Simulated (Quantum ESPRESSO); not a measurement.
# Bands by layer and vacuum level of the (100) face of bcc Ba (6-atom slab), part 2 of 7

Aim: the bands that angle-resolved photoemission would see on the (100) face of bcc Ba (6-atom slab), and the vacuum level. Spin–orbit coupling is left out of the bands unless a step names it.

Quantum ESPRESSO 7.5; DFT, PBEsol, plane waves, ultrasoft GBRV pseudopotentials, scalar-relativistic.

So far. Step 2 (The crystal that the slab is cut from): The run ends at a pressure of -0.59 GPa.

### 3. Relaxation

System of this step: Ba. The cell holds 6 atoms: 6 Ba. Cell: a = 5.013 Å, b = 5.013 Å, c = 28.532 Å, α = 90.0°, β = 90.0°, γ = 90.0°. It derives from Ba. How the cell was made: stoichiometric; both faces alike. Regions: L1, 1 atom (1 Ba); L2, 1 atom (1 Ba); L3, 1 atom (1 Ba); mid, 1 atom (1 Ba); rest, 2 atoms (2 Ba). Vacuum lies along c.

The cut or typed positions aren't at rest, and spectra shift with geometry, so the relaxation comes first. 2 atoms are held to stand for the bulk.

File relax.in:

```
&control
  calculation = 'relax'
  prefix = 'pes'
  outdir = './tmp'
  pseudo_dir = './pp'
  tprnfor = .true.
  nstep = 45
  forc_conv_thr = 0.00117
/
&system
  ibrav = 0
  nat = 6
  ntyp = 1
  ecutwfc = 40.0
  ecutrho = 200.0
  occupations = 'smearing'
  nbnd = 38
  smearing = 'fd'
  degauss = 0.00367
/
&electrons
  conv_thr = 3.6e-08
  mixing_beta = 0.3
  electron_maxstep = 120
  mixing_mode = 'local-TF'
/
&ions
/
ATOMIC_SPECIES
Ba 137.3270 ba_pbesol_v1.uspp.F.UPF
CELL_PARAMETERS angstrom
 5.013000000 0.000000000 0.000000000
 0.000000000 5.013000000 0.000000000
 0.000000000 0.000000000 28.532500000
ATOMIC_POSITIONS crystal
Ba 1.000000000 1.000000000 0.719617979
Ba 0.500000000 0.500000000 0.631770788
Ba 1.000000000 1.000000000 0.543923596 0 0 0
Ba 0.500000000 0.500000000 0.456076404 0 0 0
Ba 1.000000000 1.000000000 0.368229212
Ba 0.500000000 0.500000000 0.280382021
K_POINTS automatic
6 6 1 0 0 0
```

Launch:

```console
> OMP_NUM_THREADS=1 mpirun -n 4 pw.x -nk 4 -in relax.in > relax.out
```

What it wrote:

```text
[banner, memory and clock lines left out]
Program PWSCF v.7.5 starts

          URL

     Message from routine setup:
     using ibrav=0 with symmetry is DISCOURAGED, use correct ibrav instead

     G-vector sticks info

     bravais-lattice index     =            0
     lattice parameter (alat)  =       9.4732  a.u.
     unit-cell volume          =    4838.7350 (a.u.)^3
     number of atoms/cell      =            6
     number of atomic types    =            1
     number of electrons       =        60.00
     number of Kohn-Sham states=           38
     kinetic-energy cutoff     =      40.0000  Ry
     charge density cutoff     =     200.0000  Ry
     scf convergence threshold =      3.6E-08
     mixing beta               =       0.3000
     number of iterations used =            8  local-TF  mixing
     energy convergence thresh.=      1.0E-04
     force convergence thresh. =      1.2E-03
     Exchange-correlation= SLA  PW   PSX  PSC
                           (   1   4  10   8   0   0   0)
     nstep                     =           45

     celldm(1)=   9.473197  celldm(2)=   0.000000  celldm(3)=   0.000000
     celldm(4)=   0.000000  celldm(5)=   0.000000  celldm(6)=   0.000000

     crystal axes: (cart. coord. in units of alat)
               a(1) = (   1.000000   0.000000   0.000000 )
               a(2) = (   0.000000   1.000000   0.000000 )
               a(3) = (   0.000000   0.000000   5.691702 )

     reciprocal axes: (cart. coord. in units 2 pi/alat)
               b(1) = (  1.000000  0.000000  0.000000 )
               b(2) = (  0.000000  1.000000  0.000000 )
               b(3) = (  0.000000  0.000000  0.175694 )

     PseudoPot. # 1 for Ba read from file:
     ./pp/ba_pbesol_v1.uspp.F.UPF
     Pseudo is Ultrasoft + core correction, Zval = 10.0
     Generated by new atomic code, or converted to UPF format
     Using radial grid of  907 points,  7 beta functions with:
                l(1) =   0
                l(2) =   0
                l(3) =   1
                l(4) =   1
                l(5) =   2
                l(6) =   2
                l(7) =   3
     Q(r) pseudized with  6 coefficients,  rinner =    1.700   1.700   1.700
                                                       1.700   1.700   1.700
                                                       1.700

     atomic species   valence    mass     pseudopotential
     Ba               10.00   137.32700     Ba( 1.00)

     16 Sym. Ops., with inversion, found ( 8 have fractional translation)

   Cartesian axes

     site n.     atom                  positions (alat units)
         1        Ba     tau(   1) = (   1.0000000   1.0000000   4.0958508  )
         2        Ba     tau(   2) = (   0.5000000   0.5000000   3.5958508  )
         3        Ba     tau(   3) = (   1.0000000   1.0000000   3.0958508  )
         4        Ba     tau(   4) = (   0.5000000   0.5000000   2.5958508  )
         5        Ba     tau(   5) = (   1.0000000   1.0000000   2.0958508  )
         6        Ba     tau(   6) = (   0.5000000   0.5000000   1.5958508  )

     number of k points=    10  Fermi-Dirac smearing, width (Ry)=  0.0037
                       cart. coord. in units 2pi/alat
        k(    1) = (   0.0000000   0.0000000   0.0000000), wk =   0.0555556
        k(    2) = (   0.0000000   0.1666667   0.0000000), wk =   0.2222222
        k(    3) = (   0.0000000   0.3333333   0.0000000), wk =   0.2222222
        k(    4) = (   0.0000000  -0.5000000   0.0000000), wk =   0.1111111
        k(    5) = (   0.1666667   0.1666667   0.0000000), wk =   0.2222222
        k(    6) = (   0.1666667   0.3333333   0.0000000), wk =   0.4444444
        k(    7) = (   0.1666667  -0.5000000   0.0000000), wk =   0.2222222
        k(    8) = (   0.3333333   0.3333333   0.0000000), wk =   0.2222222
        k(    9) = (   0.3333333  -0.5000000   0.0000000), wk =   0.2222222
        k(   10) = (  -0.5000000  -0.5000000   0.0000000), wk =   0.0555556

     Dense  grid:   231307 G-vectors     FFT dimensions: (  48,  48, 243)

     Smooth grid:   165153 G-vectors     FFT dimensions: (  40,  40, 225)

     Initial potential from superposition of free atoms

     starting charge      59.9171, renormalised to      60.0000

     negative rho (up, down):  5.757E-01 0.000E+00
     Starting wfcs are   78 randomized atomic wfcs

     per-process dynamical memory:   195.6 Mb

     Self-consistent Calculation

     iteration #  1     ecut=    40.00 Ry     beta= 0.30
     Davidson diagonalization with overlap
     ethr =  1.00E-02,  avg # of iterations =  2.0

     negative rho (up, down):  5.652E-01 0.000E+00

     total energy              =    -421.00093811 Ry
     estimated scf accuracy    <       1.10746566 Ry

     iteration #  2     ecut=    40.00 Ry     beta= 0.30
     Davidson diagonalization with overlap
     ethr =  1.85E-03,  avg # of iterations =  1.0

     negative rho (up, down):  5.209E-01 0.000E+00

     total energy              =    -420.90060715 Ry
     estimated scf accuracy    <       0.81620862 Ry

     iteration #  3     ecut=    40.00 Ry     beta= 0.30
     Davidson diagonalization with overlap
     ethr =  1.36E-03,  avg # of iterations =  2.1

     negative rho (up, down):  5.377E-01 0.000E+00

     total energy              =    -420.94424976 Ry
     estimated scf accuracy    <       0.08624816 Ry

     iteration #  4     ecut=    40.00 Ry     beta= 0.30
     Davidson diagonalization with overlap
     ethr =  1.44E-04,  avg # of iterations =  6.7

     negative rho (up, down):  5.434E-01 0.000E+00

     total energy              =    -420.94650190 Ry
     estimated scf accuracy    <       0.04179013 Ry

     iteration #  5     ecut=    40.00 Ry     beta= 0.30
     Davidson diagonalization with overlap
     ethr =  6.97E-05,  avg # of iterations =  4.5

     negative rho (up, down):  5.320E-01 0.000E+00

     total energy              =    -420.94164129 Ry
     estimated scf accuracy    <       0.03887810 Ry

     iteration #  6     ecut=    40.00 Ry     beta= 0.30
     Davidson diagonalization with overlap
     ethr =  6.48E-05,  avg # of iterations =  5.5

     negative rho (up, down):  5.482E-01 0.000E+00

     total energy              =    -420.93500570 Ry
     estimated scf accuracy    <       0.06087329 Ry

     iteration #  7     ecut=    40.00 Ry     beta= 0.30
     Davidson diagonalization with overlap
     ethr =  6.48E-05,  avg # of iterations =  5.0

     negative rho (up, down):  5.473E-01 0.000E+00

     total energy              =    -420.95151419 Ry
     estimated scf accuracy    <       0.11993903 Ry

[...]
k =-0.5000-0.5000 0.0000 ( 20612 PWs)   bands (ev):

[...]
the Fermi energy is     2.0281 ev

!    total energy              =    -420.94525734 Ry
[...]
smearing contrib. (-TS)   =      -0.00502514 Ry
     internal energy E=F+TS    =    -420.94023220 Ry

     The total energy is F=E-TS. E is the sum of the following terms:
     one-electron contribution =   -1145.02133896 Ry
     hartree contribution      =     576.59644972 Ry
     xc contribution           =    -164.66920932 Ry
     ewald contribution        =     312.15386635 Ry

     convergence has been achieved in  11 iterations

[...]
Forces acting on atoms (cartesian axes, Ry/au):

[...]
atom    5 type  1   force =     0.00000000    0.00000000   -0.00080884
     atom    6 type  1   force =     0.00000000    0.00000000    0.00365389

     Total force =     0.005292     Total SCF correction =     0.000056
     Energy error            =      3.0E-04 Ry
     Gradient error          =      3.7E-03 Ry/Bohr

     number of scf cycles    =  10
     number of bfgs steps    =   9

     energy             old  =    -420.9449611312 Ry
     energy             new  =    -420.9452573378 Ry

     CASE: energy            _new < energy            _old

     new trust radius        =       0.0461378093 bohr
     new conv_thr            =       0.0000000011 Ry

ATOMIC_POSITIONS (crystal)
Ba               1.0000000000        1.0000000000        0.7171921498
Ba               0.5000000000        0.5000000000        0.6258527535
Ba               1.0000000000        1.0000000000        0.5439235960    0   0   0
Ba               0.5000000000        0.5000000000        0.4560764040    0   0   0
Ba               1.0000000000        1.0000000000        0.3741472465
Ba               0.5000000000        0.5000000000        0.2828078502

     XML data file
     NEW-OLD atomic charge density approx. for the potential

[...]
per-process dynamical memory:   226.5 Mb

     Self-consistent Calculation

[...]
total energy              =    -420.94527715 Ry
[...]
iteration #  3     ecut=    40.00 Ry     beta= 0.30
     Davidson diagonalization with overlap
     ethr =  1.56E-06,  avg # of iterations =  1.6

[...]
total energy              =    -420.94531971 Ry
     estimated scf accuracy    <       0.00002241 Ry

     iteration #  4     ecut=    40.00 Ry     beta= 0.30
     Davidson diagonalization with overlap
     ethr =  3.73E-08,  avg # of iterations =  4.4

     negative rho (up, down):  5.381E-01 0.000E+00

     total energy              =    -420.94532542 Ry
     estimated scf accuracy    <       0.00000846 Ry

     iteration #  5     ecut=    40.00 Ry     beta= 0.30
     Davidson diagonalization with overlap
     ethr =  1.41E-08,  avg # of iterations =  2.3

     negative rho (up, down):  5.380E-01 0.000E+00

     total energy              =    -420.94532580 Ry
     estimated scf accuracy    <       0.00000055 Ry

     iteration #  6     ecut=    40.00 Ry     beta= 0.30
     Davidson diagonalization with overlap
     ethr =  9.16E-10,  avg # of iterations =  5.2

     negative rho (up, down):  5.380E-01 0.000E+00

     total energy              =    -420.94532590 Ry
     estimated scf accuracy    <       0.00000201 Ry

     iteration #  7     ecut=    40.00 Ry     beta= 0.30
     Davidson diagonalization with overlap
     ethr =  9.16E-10,  avg # of iterations =  2.4

     negative rho (up, down):  5.380E-01 0.000E+00

     total energy              =    -420.94532595 Ry
     estimated scf accuracy    <       0.00000035 Ry

     iteration #  8     ecut=    40.00 Ry     beta= 0.30
     Davidson diagonalization with overlap
     ethr =  5.76E-10,  avg # of iterations =  1.3

     negative rho (up, down):  5.380E-01 0.000E+00

     total energy              =    -420.94532595 Ry
     estimated scf accuracy    <       0.00000003 Ry

     iteration #  9     ecut=    40.00 Ry     beta= 0.30
     Davidson diagonalization with overlap
     ethr =  4.70E-11,  avg # of iterations =  4.2

     negative rho (up, down):  5.380E-01 0.000E+00

     total energy              =    -420.94532594 Ry
     estimated scf accuracy    <          2.3E-09 Ry

     iteration # 10     ecut=    40.00 Ry     beta= 0.30
     Davidson diagonalization with overlap
     ethr =  3.77E-12,  avg # of iterations =  4.3

     negative rho (up, down):  5.380E-01 0.000E+00

     End of self-consistent calculation

          k = 0.0000 0.0000 0.0000 ( 20745 PWs)   bands (ev):

[...]
k = 0.0000 0.1667 0.0000 ( 20713 PWs)   bands (ev):

[...]
k = 0.0000 0.3333 0.0000 ( 20665 PWs)   bands (ev):

[...]
2.5672   2.7352   2.8890   2.9296   2.9539   3.0694

          k = 0.0000-0.5000 0.0000 ( 20592 PWs)   bands (ev):

[...]
2.7349   2.7349   2.7728   2.7728   3.0120   3.0120

          k = 0.1667 0.1667 0.0000 ( 20719 PWs)   bands (ev):

[...]
2.3708   2.6710   2.7515   2.7795   3.0678   3.1972

          k = 0.1667 0.3333 0.0000 ( 20646 PWs)   bands (ev):

[...]
2.5188   2.6107   2.7008   2.7761   2.7964   2.8997

          k = 0.1667-0.5000 0.0000 ( 20646 PWs)   bands (ev):

[...]
2.5967   2.5967   2.6512   2.6512   2.9729   2.9729

          k = 0.3333 0.3333 0.0000 ( 20654 PWs)   bands (ev):

[...]
2.4069   2.4603   2.6101   2.6209   2.6314   2.7481

          k = 0.3333-0.5000 0.0000 ( 20642 PWs)   bands (ev):

   -27.5373 -27.5373 -26.7349 -26.7349 -26.7304 -26.7304 -12.6945 -12.6945
   -12.6806 -12.6806 -12.6571 -12.6571 -12.1315 -12.1315 -12.0464 -12.0464
   -11.9160 -11.9160 -11.8859 -11.8859 -11.7841 -11.7841 -11.7330 -11.7330
     1.3213   1.3213   1.7412   1.7412   2.1035   2.1035   2.2638   2.2638
     2.5174   2.5174   2.6962   2.6962   2.8189   2.8189

          k =-0.5000-0.5000 0.0000 ( 20612 PWs)   bands (ev):

   -27.5366 -27.5366 -26.7342 -26.7342 -26.7296 -26.7296 -12.6886 -12.6886
   -12.6791 -12.6791 -12.6789 -12.6789 -12.1533 -12.1533 -12.0232 -12.0232
   -11.9406 -11.9406 -11.8720 -11.8720 -11.8215 -11.8215 -11.7203 -11.7203
     1.2792   1.2792   1.7489   1.7489   2.3030   2.3030   2.4078   2.4078
     2.4521   2.4521   2.7280   2.7280   2.7380   2.7380

     the Fermi energy is     2.0272 ev

!    total energy              =    -420.94532594 Ry
     estimated scf accuracy    <          2.2E-10 Ry
     smearing contrib. (-TS)   =      -0.00502670 Ry
     internal energy E=F+TS    =    -420.94029924 Ry

     The total energy is F=E-TS. E is the sum of the following terms:
     one-electron contribution =   -1151.92595518 Ry
     hartree contribution      =     580.05592629 Ry
     xc contribution           =    -164.67349567 Ry
     ewald contribution        =     315.60322532 Ry

     convergence has been achieved in  10 iterations

     negative rho (up, down):  5.380E-01 0.000E+00

     Forces acting on atoms (cartesian axes, Ry/au):

     atom    1 type  1   force =     0.00000000    0.00000000   -0.00394205
     atom    2 type  1   force =     0.00000000    0.00000000    0.00172568
     atom    3 type  1   force =     0.00000000    0.00000000   -0.00018493
     atom    4 type  1   force =     0.00000000    0.00000000    0.00018493
     atom    5 type  1   force =     0.00000000    0.00000000   -0.00172568
     atom    6 type  1   force =     0.00000000    0.00000000    0.00394205

     Total force =     0.006086     Total SCF correction =     0.000015
     Energy error            =      6.9E-05 Ry
     Gradient error          =      3.9E-03 Ry/Bohr

     number of scf cycles    =  11
     number of bfgs steps    =  10

     energy             old  =    -420.9452573378 Ry
     energy             new  =    -420.9453259367 Ry

     CASE: energy            _new < e
```

Elapsed: 25 min, on 4 MPI ranks of Arm Neoverse V1, shared host; 1.7 h of CPU time.

The steps of the relaxation:

| step | energy less that of the first step (eV) | largest force (eV/Å) |
| --- | --- | --- |
| 1 | 0.0000 | 0.1272 |
| 2 | -0.0007 | 0.1242 |
| 3 | -0.0015 | 0.1212 |
| 4 | -0.0026 | 0.1164 |
| 5 | -0.0043 | 0.1096 |
| 6 | -0.0066 | 0.0996 |
| 7 | -0.0098 | 0.0846 |
| 8 | -0.0140 | 0.0631 |
| 9 | -0.0188 | 0.0756 |
| 10 | -0.0228 | 0.0939 |
| 11 | -0.0238 | 0.1014 |
| 12 | -0.0246 | 0.1029 |
| 13 | -0.0260 | 0.1021 |
| 14 | -0.0282 | 0.0974 |
| 15 | -0.0316 | 0.0871 |
| 16 | -0.0363 | 0.0690 |
| 17 | -0.0412 | 0.0485 |
| 18 | -0.0425 | 0.0447 |

The atoms that moved most (Å):

| atom | dx | dy | dz | length |
| --- | --- | --- | --- | --- |
| Ba1 | 0.000 | 0.000 | -0.296 | 0.296 |
| Ba6 | 0.000 | 0.000 | 0.296 | 0.296 |
| Ba5 | 0.000 | 0.000 | 0.264 | 0.264 |
| Ba2 | 0.000 | 0.000 | -0.264 | 0.264 |

Final coordinates:

```xyz
6
Lattice="5.0130 0.0000 0.0000 0.0000 5.0130 0.0000 0.0000 0.0000 28.5325" Properties=species:S:1:pos:R:3
Ba    5.0130    5.0130   20.2367
Ba    2.5065    2.5065   17.7620
Ba    5.0130    5.0130   15.5195
Ba    2.5065    2.5065   13.0130
Ba    5.0130    5.0130   10.7705
Ba    2.5065    2.5065    8.2958
```

Numbers from this step:

| Property | Result |
| --- | --- |
| free energy | -5727.2717 eV |
| Fermi energy | 1.996 eV |

The relaxation ends 7.1 meV an atom lower, with a reported largest force of 0.045 eV/Å.

(Continued in part 3 of 7.)

[Logs are printed without paths, hosts, clocks, repeated set-up lines and the standing remarks that a program may print on its own settings, such as how far it seeks lower states.]

[Hosts, paths, dates, database ids (printed as entryN), source tags and the programs' standing remarks are cut or masked in the printed files.]

[Maps of the electrostatic potential energy from the unnamed code leave out the sawtooth potential of an applied field or a dipole correction, so their vacuum need not be flat; work functions include it.]
